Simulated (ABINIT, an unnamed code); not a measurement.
# CsBH4 (F-43m): Bethe-Salpeter spectra with ABINIT, part 2 of 2

Aim: the absorption spectrum of CsBH4 (F-43m) with electron-hole interaction, and what each part of the kernel does.

ABINIT 10.8.3.22 (patched build) and the unnamed code; LDA and many-body steps on it, plane waves. Known limits of the many-body steps: not at the basis limit; no spin-orbit coupling; coarse k mesh; bindings not settled in the k mesh.

So far. Step 9 (Dielectric constant by perturbation theory): The field response gives a mean ε∞ of 2.41, which the model screening below takes as its input. Step 11 (Empty states on the mesh, 4×4×4 mesh, 26 bands): On this mesh the gap is 5.327 eV.

## (12) Denser, shifted k mesh (4×4×4)

This step: Bethe-Salpeter equation on LDA with a scissors shift, plane waves, norm-conserving pseudopotentials.

Contents of run.abi:

```
acell 3*1.0 Angstrom
rprim 
  0.000000000000 3.665985860000 3.665985860000
  3.665985860000 0.000000000000 3.665985860000
  3.665985860000 3.665985860000 0.000000000000
ntypat 3
znucl 55 5 1
natom 6
typat 1 2 3 3 3 3
xred 
  0.000000000000 0.000000000000 0.000000000000
  0.500000000000 0.500000000000 0.500000000000
  0.596621622500 0.596621622500 0.596621622500
  0.210135132500 0.596621622500 0.596621622500
  0.596621622500 0.596621622500 0.210135132500
  0.596621622500 0.210135132500 0.596621622500
pp_dirpath "pseudos"
pseudos "Cs.upf, B.upf, H.upf"
ecut 34
ngkpt 4 4 4
nshiftk 1
shiftk 0.11 0.21 0.31
kptopt 3
chksymbreak 0
istwfk *1
occopt 1
irdwfk 1
optdriver 99
bs_calctype 1
mbpt_sciss 2.669 eV
bs_loband 5
nband 15
bs_exchange_term 1
bs_coulomb_term 21
bs_coupling 0
bs_algorithm 2
bs_freq_mesh 0 14 0.1 eV
zcut 0.15 eV
ecuteps 3
ecutwfn 17
inclvkb 2
mdf_epsinf 2.41
irdden 1
bs_haydock_niter 300
bs_haydock_tol -0.02 0
indata_prefix "in"
outdata_prefix "out"
tmpdata_prefix "tmp"
```

The run is started by

```console
$ abinit run.abi > log
```

This step gave:

```
direct gap of the transition levels : 7.997 eV
transitions in the window           : 1792
Coulomb term of one mesh cell       : 0.9200 eV
```

The ε₂ has structure finer than the step of the table below, so its rows give means over 0.25 eV, whole bins alone (the curve runs from 0 to 13.9 eV). Peaks (eV: height): BSE 7.000: 4.73, 7.300: 4.11, 9.600: 3.49; no electron-hole interaction 10.200: 2.80, 11.600: 3.53; Kohn-Sham, no shift 7.500: 2.81, 9.000: 3.51.

Mean over the three Cartesian directions of q; broadening 0.15 eV; transition window only. Limits: finite bands, cutoff and mesh; no spin-orbit coupling; exciton not shown settled in the k mesh. ε₂ against photon energy; means over each step:

| photon energy (eV) | BSE | no electron-hole interaction | Kohn-Sham, no shift |
| --- | --- | --- | --- |
| 0.25 | 0.001 | 5.0e-4 | 0.00125 |
| 0.50 | 0.002 | 0.001 | 0.00250 |
| 0.75 | 0.00305 | 0.00150 | 0.00380 |
| 1.00 | 0.00413 | 0.00201 | 0.00517 |
| 1.25 | 0.00527 | 0.00259 | 0.0066 |
| 1.50 | 0.00650 | 0.00313 | 0.00815 |
| 1.75 | 0.00777 | 0.00371 | 0.00985 |
| 2.00 | 0.00914 | 0.00432 | 0.0117 |
| 2.25 | 0.0107 | 0.00497 | 0.0138 |
| 2.50 | 0.0124 | 0.00567 | 0.0161 |
| 2.75 | 0.0143 | 0.00638 | 0.0189 |
| 3.00 | 0.0165 | 0.00720 | 0.0221 |
| 3.25 | 0.0190 | 0.00805 | 0.0260 |
| 3.50 | 0.0220 | 0.00900 | 0.0308 |
| 3.75 | 0.0255 | 0.0101 | 0.0369 |
| 4.00 | 0.0297 | 0.0112 | 0.0449 |
| 4.25 | 0.0349 | 0.0125 | 0.0559 |
| 4.50 | 0.0415 | 0.0140 | 0.0725 |
| 4.75 | 0.0499 | 0.0157 | 0.101 |
| 5.00 | 0.0613 | 0.0177 | 0.165 |
| 5.25 | 0.0770 | 0.0200 | 0.365 |
| 5.50 | 0.100 | 0.0227 | 0.593 |
| 5.75 | 0.136 | 0.0260 | 1.03 |
| 6.00 | 0.200 | 0.0300 | 1.28 |
| 6.25 | 0.332 | 0.0350 | 1.51 |
| 6.50 | 0.705 | 0.0415 | 2.08 |
| 6.75 | 2.33 | 0.0502 | 2.33 |
| 7.00 | 4.21 | 0.0626 | 2.33 |
| 7.25 | 3.67 | 0.0817 | 2.59 |
| 7.50 | 2.82 | 0.117 | 2.69 |
| 7.75 | 2.04 | 0.209 | 2.20 |
| 8.00 | 1.98 | 0.452 | 1.87 |
| 8.25 | 1.64 | 0.693 | 1.75 |
| 8.50 | 1.40 | 1.18 | 2.62 |
| 8.75 | 1.62 | 1.30 | 3.26 |
| 9.00 | 1.81 | 1.71 | 3.43 |
| 9.25 | 2.01 | 2.20 | 3.12 |
| 9.50 | 2.96 | 2.33 | 2.90 |
| 9.75 | 3.04 | 2.41 | 2.10 |
| 10.00 | 2.65 | 2.64 | 1.36 |
| 10.25 | 2.00 | 2.60 | 1.07 |
| 10.50 | 1.66 | 2.06 | 0.986 |
| 10.75 | 1.51 | 1.78 | 0.839 |
| 11.00 | 1.27 | 1.93 | 0.667 |
| 11.25 | 1.13 | 2.93 | 0.464 |
| 11.50 | 0.838 | 3.36 | 0.381 |
| 11.75 | 0.630 | 3.34 | 0.333 |
| 12.00 | 0.605 | 3.08 | 0.287 |
| 12.25 | 0.820 | 2.67 | 0.223 |
| 12.50 | 0.693 | 1.85 | 0.189 |
| 12.75 | 0.513 | 1.20 | 0.195 |
| 13.00 | 0.399 | 1.05 | 0.262 |
| 13.25 | 0.338 | 0.941 | 0.403 |
| 13.50 | 0.278 | 0.792 | 0.466 |
| 13.75 | 0.217 | 0.595 | 0.502 |

## (13) The runs together

| run | mesh | transitions | broadening (eV) | direct gap (eV) | lowest state (eV) | binding (eV) | mesh cell's term (eV) | tallest peak (eV) | height |
| --- | --- | --- | --- | --- | --- | --- | --- | --- | --- |
| excitons | 2×2×2 | 224 | 0.15 | 7.966 | 6.310 | 1.656 | 1.884 | 9.00 | 4.96 |
| triplet (no exchange term) | 2×2×2 | 144 | 0.15 | 7.966 | 6.207 | 1.759 | 1.884 | - | - |
| beyond Tamm-Dancoff | 2×2×2 | 144 | 0.15 | 7.966 | 6.310 | 1.656 | 1.884 | 9.00 | 4.66 |
| RPA with local fields (no direct term) | 2×2×2 | 224 | 0.15 | 7.966 | - | - | - | 12.80 | 7.06 |
| model screening | 2×2×2 | 224 | 0.15 | 7.966 | - | - | 1.840 | 9.00 | 4.51 |
| denser, shifted k mesh (4×4×4) | 4×4×4 | 1792 | 0.15 | 7.997 | - | - | 0.920 | 7.00 | 4.73 |

## (14) What came out

```json
{
  "excitons": "lowest state 6.310 eV (not settled in the k mesh)",
  "triplet (no exchange term)": "lowest state 6.207 eV (not settled in the k mesh)",
  "beyond Tamm-Dancoff": "lowest state 6.310 eV (not settled in the k mesh)",
  "RPA with local fields (no direct term)": "tallest peak 12.8 eV",
  "model screening": "tallest peak 9.0 eV",
  "denser, shifted k mesh (4×4×4)": "tallest peak 7.0 eV"
}
```

**Reading.** On the 2×2×2 mesh the lowest exciton lies at 6.310 eV, 1.656 eV below the direct gap; one cell of the mesh carries a screened Coulomb term of 1.88 eV, so this binding is not shown settled. Triplet (no exchange term), against «excitons (2×2×2)»: the lowest state moves by −0.103 eV (keys changed: bs_loband, nband, bs_exchange_term and bs_freq_mesh). Triplets are dark. Beyond Tamm-Dancoff, against «excitons (2×2×2)»: the lowest state stays within 0.01 eV (keys changed: bs_loband, nband, bs_coupling and bs_freq_mesh). RPA with local fields (no direct term), against «excitons (2×2×2)»: the tallest peak goes from 9.00 eV to 12.80 eV (keys changed: bs_coulomb_term, bs_algorithm, bs_haydock_niter and bs_haydock_tol). Model screening, against «excitons (2×2×2)»: the tallest peak stays (keys changed: bs_coulomb_term, bs_algorithm, irdscr, mdf_epsinf, irdden, bs_haydock_niter and bs_haydock_tol). Denser, shifted k mesh (4×4×4), against «model screening (2×2×2)»: the tallest peak goes from 9.00 eV to 7.00 eV (keys changed: ngkpt, shiftk, kptopt and ecuteps). For «beyond Tamm-Dancoff» the program prints the energy to 0.01 eV alone, so further digits and smaller shifts mean nothing. A rigid shift treats all transitions alike. In the G0W0 table the openings from the upper filled bands to the empty bands at the same k run from +2.67 to +2.97 eV (median +2.92), where the shift is +2.67 eV, so peaks stand off by such differences. Lines within a few meV of each other can be one level split by numerical noise, or distinct levels. Screening is static and electronic alone, and only transitions inside the band window count. The 2×2×2 mesh is coarse for this cell, which bears on the long-range parts of exchange and screening. The many-body steps are scalar-relativistic: spin-orbit coupling is not in them.

[Paths, hosts, dates, memory and timing lines, banners, echoed tables and standing remarks are left out of the program output.]

[Logs are printed without paths, hosts, clocks, repeated set-up lines and the standing remarks that a program may print on its own settings, such as how far it seeks lower states.]

[Runs of the session that timed out or met a known fault of the program may be left out.]

[Hosts, paths, dates, database ids (printed as entryN), source tags and the programs' standing remarks are cut or masked in the printed files.]

[G0W0 gaps are taken among the corrected bands and points alone; a level outside them can change the order at an edge.]

[Where the unnamed code stands beside ABINIT at settings called matched, ABINIT's density can come from a denser mesh and the files from another edition; pairs whose starting gaps differed by over 0.03 eV were left out, so agreement reads better than it is.]
